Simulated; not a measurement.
# LuN (Fm-3m): from the cell to its phonons

Aim: the phonons of LuN (Fm-3m) at a cell relaxed beforehand at this level. After the zone centre comes a 4×4×4 q mesh on a 16×16×16 k mesh.

Calculated with an electronic-structure code; DFT PBEsol, scalar-relativistic, plane waves, PAW; PAW set soft_1.

## (1) The structure

It takes space group Fm-3m (No. 225, cubic). Conventional cell: a = 4.702 Å, b = 4.702 Å, c = 4.702 Å, α = 90.00°, β = 90.00°, γ = 90.00°. Lu has 6 N at 2.35 Å nearest. N has 6 Lu at 2.35 Å nearest. Farther neighbours and most contacts between anions are not listed.

## (2) Modes at Γ

The cell comes from relaxations at this level that are not shown. The zone centre comes first: it holds the modes that light can see, as far as symmetry allows. No field response is asked, since the mesh shows no gap.

Input file input.yaml:

```yaml
crystal:
  lattice:
    - [0.0, 2.3508731303, 2.3508731303]
    - [2.3508731303, 0.0, 2.3508731303]
    - [2.3508731303, 2.3508731303, 0.0]
  atoms:
    - { symbol: Lu, position: [0.0, 0.0, 0.0] }
    - { symbol: "N", position: [0.5, 0.5, 0.5] }
kpoints:
  mp_grid: { grid: [16, 16, 16] }
hamiltonian:
  xc: pbesol
  pseudopotentials: { kind: paw, paw: { folder: soft_1 }, xc_functional: pbe }
scf:
  occupations: { method: methfessel_paxton, width: 0.2 }
output:
  eigenvalues: true
phonons:
  method: dfpt
```

The run is started by

```console
> dft run input.yaml --threads 4 --pin off --max-ram 10240MiB --backend cpu --events-out ev --progress --plain --runs-dir out
```

Numbers of over 12 decimals in the logs are rounded to 6 here.

Output:

```text
Engine: dft, aarch64-unknown-linux-gnu
Pseudopotentials: kind: paw
Pseudopotential: Lu, paw, valence charge 25, recommended cutoff 420 eV (normal), soft_1/Lu.paw
Pseudopotential: N, paw, valence charge 5, recommended cutoff 420 eV (normal), soft_1/N.paw
Functional definition: PBEsol
  exchange = pbesol_x
  correlation = pbesol_c
Crystal: 2 atoms, lattice volume = 25.985 Å³
Basis set: ecut = 420 eV, 531 PW (Γ), exchange–correlation on 48×48×48 points (8 copies of the dense FFT grid, shifted against one another)
Bands: 19, of which v1, the nominal top of the filled ones, is band 15 counted from 1 (14 counted from 0)
Symmetry: 48 space group operations
k-points: 349 of 4096 (irreducible under 8 space group operations, time reversal used)
Non-local potential: Lu, projectors of the file, l = 0: 3, l = 1: 2, l = 2: 2, l = 3: 3
Non-local potential: N, projectors of the file, l = 0: 2, l = 1: 2, l = 2: 1
PAW form: soft (Blöchl's): semilocal exchange-correlation on the pseudo side does not see the compensation charge
PAW frozen core: Lu, regenerated for the run's functional, and the local potential with it (the file was generated under x = pbe(κ = 0.804, μ = 0.219515), c = pbe(β = 0.066725))
PAW frozen core: N, regenerated for the run's functional, and the local potential with it (the file was generated under x = pbe(κ = 0.804, μ = 0.219515), c = pbe(β = 0.066725))
PAW one-centre angular grid: Lu, 590 points (default); XC on 64 Gauss nodes
PAW one-centre angular grid: N, 110 points (default); XC on 64 Gauss nodes
Initial density: superposition of atomic densities (chi_scale 0.1, normalization cell, long waves kept (reshape's long-wave potential 0.00 eV rms))
Initial wavefunctions: pseudopotential atomic-orbital guess
Functional: x = pbesol(κ = 0.804, μ = 0.123457), c = pbesol(β = 0.046)
SCF iter   1: F=—  HF=-14994.532625 eV  |F-HF|=—  |Δ(HF+E_count)|=         —  Δρ=5.03e-2  dr2=4.87e-1  ethr=3.10e-3  ⟨swp⟩=5.3  Hψ=37905  notcnv=0
preconditioner: auto → Kerker (q_TF=auto, 2.794 Å⁻¹)  [metal: Δε(μ)=0.114 eV  Ē_g=14.730 eV  σ=0.200 eV  W_gap=0.41  n_scr=14 (ndim 8)  ℏωp=38.5 eV  f_vac=0.000  D(μ)=0.03/eV (n_scr^D=0)]
SCF iter   2: F=—  HF=-14994.474298 eV  |F-HF|=—  |Δ(HF+E_count)|=   5.83e-2  S|Δr|=    0.00e0  Δρ=3.16e-2  dr2=1.63e-1  ethr=1.62e-3  ⟨swp⟩=2.6  Hψ=14190  notcnv=0
SCF iter   3: F=—  HF=-14994.465531 eV  |F-HF|=—  |Δ(HF+E_count)|=   8.77e-3  S|Δr|=    0.00e0  Δρ=1.13e-2  dr2=3.39e-2  ethr=5.44e-4  ⟨swp⟩=2.3  Hψ=11298  notcnv=0
SCF iter   4: F=—  HF=-14994.444657 eV  |F-HF|=—  |Δ(HF+E_count)|=   2.09e-2  S|Δr|=    0.00e0  Δρ=5.54e-3  dr2=6.09e-3  ethr=1.13e-4  ⟨swp⟩=3.2  Hψ=18914  notcnv=0
SCF iter   5: F=—  HF=-14994.443725 eV  |F-HF|=—  |Δ(HF+E_count)|=   9.31e-4  S|Δr|=    0.00e0  Δρ=2.69e-3  dr2=1.17e-3  ethr=2.03e-5  ⟨swp⟩=3.2  Hψ=13853  notcnv=0
SCF iter   6: F=—  HF=-14994.444235 eV  |F-HF|=—  |Δ(HF+E_count)|=   5.10e-4  S|Δr|=    0.00e0  Δρ=7.15e-4  dr2=9.78e-5  ethr=3.89e-6  ⟨swp⟩=2.5  Hψ=12114  notcnv=0
SCF iter   7: F=—  HF=-14994.444244 eV  |F-HF|=—  |Δ(HF+E_count)|=   8.82e-6  S|Δr|=    0.00e0  Δρ=1.70e-4  dr2=5.68e-6  ethr=3.26e-7  ⟨swp⟩=2.2  Hψ=11621  notcnv=0
SCF iter   8: F=—  HF=-14994.444245 eV  |F-HF|=—  |Δ(HF+E_count)|=   1.31e-6  S|Δr|=    0.00e0  Δρ=6.51e-5  dr2=6.98e-7  ethr=1.89e-8  ⟨swp⟩=2.6  Hψ=12642  notcnv=0
SCF iter   9: F=—  HF=-14994.444245 eV  |F-HF|=—  |Δ(HF+E_count)|=   4.37e-8  S|Δr|=    0.00e0  Δρ=1.27e-5  dr2=2.59e-8  ethr=2.33e-9  ⟨swp⟩=3.2  Hψ=15437  notcnv=0
SCF iter  10: F=—  HF=-14994.444245 eV  |F-HF|=—  |Δ(HF+E_count)|=   9.61e-9  S|Δr|=    0.00e0  Δρ=4.03e-6  dr2=3.31e-9  ethr=8.63e-11  ⟨swp⟩=2.7  Hψ=12768  notcnv=0
SCF iter  11: F=—  HF=-14994.444245 eV  |F-HF|=—  |Δ(HF+E_count)|=  7.22e-10  S|Δr|=    0.00e0  Δρ=5.15e-7  dr2=5.25e-11  ethr=1.10e-11  ⟨swp⟩=2.5  Hψ=12402  notcnv=0
SCF iter  12: F=-14994.444245 eV  HF=-14994.444245 eV  |F-HF|=1.27e-11  |Δ(HF+E_count)|=  1.82e-12  S|Δr|=    0.00e0  Δρ=1.16e-7  dr2=3.32e-12  ethr=1.00e-12  ⟨swp⟩=10.0  Hψ=51777  notcnv=0
SCF 1 converged in 12 iterations: F = -14994.444245 eV  dr2 = 3.32e-12
  greatest PAW one-centre occupation: 0.998 electrons in one spin orbital (limit 2), on the Lu atom at site 0 (counted from 0), in its partial waves of l = 0
DFPT response loops at Γ: preconditioner auto → Kerker (q_TF=auto, 2.794 Å⁻¹) (partly filled bands, converged f_vac=0.000); β = 1.00, the filter's whole step (`scf.mixing.beta` (0.50) is not read by the response loops under this deck's `scf.mixing.preconditioner`; to damp them name `kerker` or `kerker_dos`, under which they read `scf.mixing.beta`, and type it under 1.00, their step now; both keys bind the ground state too); Broyden in place of MSR1
SCF converged after 12 iterations
Stability not checked: this state was not tested for a lower state beside it, because cold or Methfessel-Paxton smearing, or corrected tetrahedra, fill the levels in a way that the test cannot read (fill_not_monotonic; see scf.lower_state_search)
Free energy (F): -14994.444245 eV
Harris-Foulkes:  -14994.444245 eV  (|F-HF|=1.27e-11)
Internal energy: -14994.444596 eV  (E = F + TS)
E sigma→0 (E₀):  -14994.444333 eV
Entropy (-TS):   0.000351 eV (0.176 meV/atom)
Fermi energy:    17.218139 eV
Step filling:    the computed levels leave a gap of 0.0000 eV = 0.0 smearing widths at the electron count; against every level under it full and every level over it empty, smearing changes F+E_penalty+E_count by +0.026 meV and its σ→0 estimate by -0.061 meV
--- Per-component energies (eV) ---
  E_band       = 171.540602
  E_kinetic    = 552.168691
  E_local      = -6164.355659  (includes V_loc(G=0)·N_el)
  E_nonlocal   = 717.592292
  E_hartree    = 2570.667636
  E_xc         = -268.365919
  E_vxc        = -331.274696  (∫ρ·V_xc dr)
  E_paw        = -7422.649156  (= ΣΔE_a)
  E_vpaw       = 256.073917  (= ΣTr[D̂ρ^β])
  E_aug_tail   = 0.000835  (compensation charges beyond the density's cutoff)
  E_ewald      = -4980.723298
  E_core_change = 1.219983  (= ΣΔE_core)
  E_smearing   = 0.000351  (= −TS)
  E_closure    = 0.000000  (closes the sum)
  Σ components = -14994.444245   (vs F -14994.444245, Δ=0.00e0)
--- Band table (eV; the first three rows and the last of 349) ---
  k-point 0: bands = [... 11 lower, 14.1376, 17.3167, 17.3167, 17.3167, 20.3995, 20.3995, 20.3995, 20.8842]
  k-point 1: bands = [... 11 lower, 14.1377, 16.9779, 17.1404, 17.1404, 20.4484, 20.5226, 20.5226, 21.1912]
  k-point 2: bands = [... 11 lower, 14.1383, 16.2345, 16.7072, 16.7072, 20.5289, 20.8608, 20.8608, 21.9459]
  k-point 348: bands = [... 11 lower, 14.1267, 14.8179, 14.9609, 14.9609, 21.4807, 21.4807, 25.6939, 26.2944]
--- Phonons (Γ-DFPT): 2 representative perturbations + reference, on 349 of 4096 k-points (Σ response iterations 7) ---
  k mesh reduced under 8 symmetry operations, with k and −k counted as one. Each operation leaves every solved perturbation unchanged. A smaller set is not used because it would not reduce the number of displacements times k-points to solve
  ASR residual: 6.943e-5 → 0.000e0 eV/Å²; symmetrization residual: 6.175e-7 eV/Å²
  ASR residual per site (eV/Å²): 4.85e-5 6.94e-5
  Γ frequencies (cm⁻¹): 0.00 0.00 0.00 235.29 235.29 235.29
  non-analytic LO–TO correction: not included (Born effective charges unavailable; polar crystals: no LO–TO splitting at Γ)
```

Run time: 14 s. Hardware: 4 threads of Arm Neoverse V2, shared host; peak memory 0.81 GiB.

Reading the cycles: dr2 is the Hartree energy of the density residual (eV), the measure of convergence; HF is the Harris–Foulkes estimate of the energy, which meets the free energy F at convergence.

This step gave:

| Quantity | Value |
| --- | --- |
| volume per atom | 12.99 Å³ |
| gap on the k-mesh | 0 eV |
| sum-rule residual before enforcement | 6.94e-5 eV/Å² |
| point group | m-3m |
| highest optical mode at the zone centre (no LO-TO term) | 235.3 cm⁻¹ |
| lowest optical zone-centre mode | 235.3 cm⁻¹ |

Patterns of degenerate modes are one choice out of their space. Modes at Γ, with each element's share of the kinetic energy:

| mode | frequency (cm⁻¹) | symmetry | Lu % | N % |
| --- | --- | --- | --- | --- |
| 1 | 0.0 | acoustic | 93 | 7 |
| 2 | 0.0 | acoustic | 93 | 7 |
| 3 | 0.0 | acoustic | 93 | 7 |
| 4 | 235.3 | T1u | 7 | 93 |
| 5 | 235.3 | T1u | 7 | 93 |
| 6 | 235.3 | T1u | 7 | 93 |

Displacements in mode 4 (235.3 cm⁻¹), the largest set to 1:
```
Lu1  0.00 -0.01 -0.08
N2   0.00  0.08  1.00
```

Before it was imposed, the acoustic sum rule was missed by 6.9e-5 eV/Å². Small misses are needed for a sound result but don't prove that mesh and cutoff are converged. The lowest optical mode is real, 235 cm⁻¹.

(Continued in part 2 of 3.)

[Logs are printed without paths, hosts, clocks, repeated set-up lines and the standing remarks that a program may print on its own settings, such as how far it seeks lower states.]

[Hosts, paths, dates, database ids (printed as entryN), source tags and the programs' standing remarks are cut or masked in the printed files.]
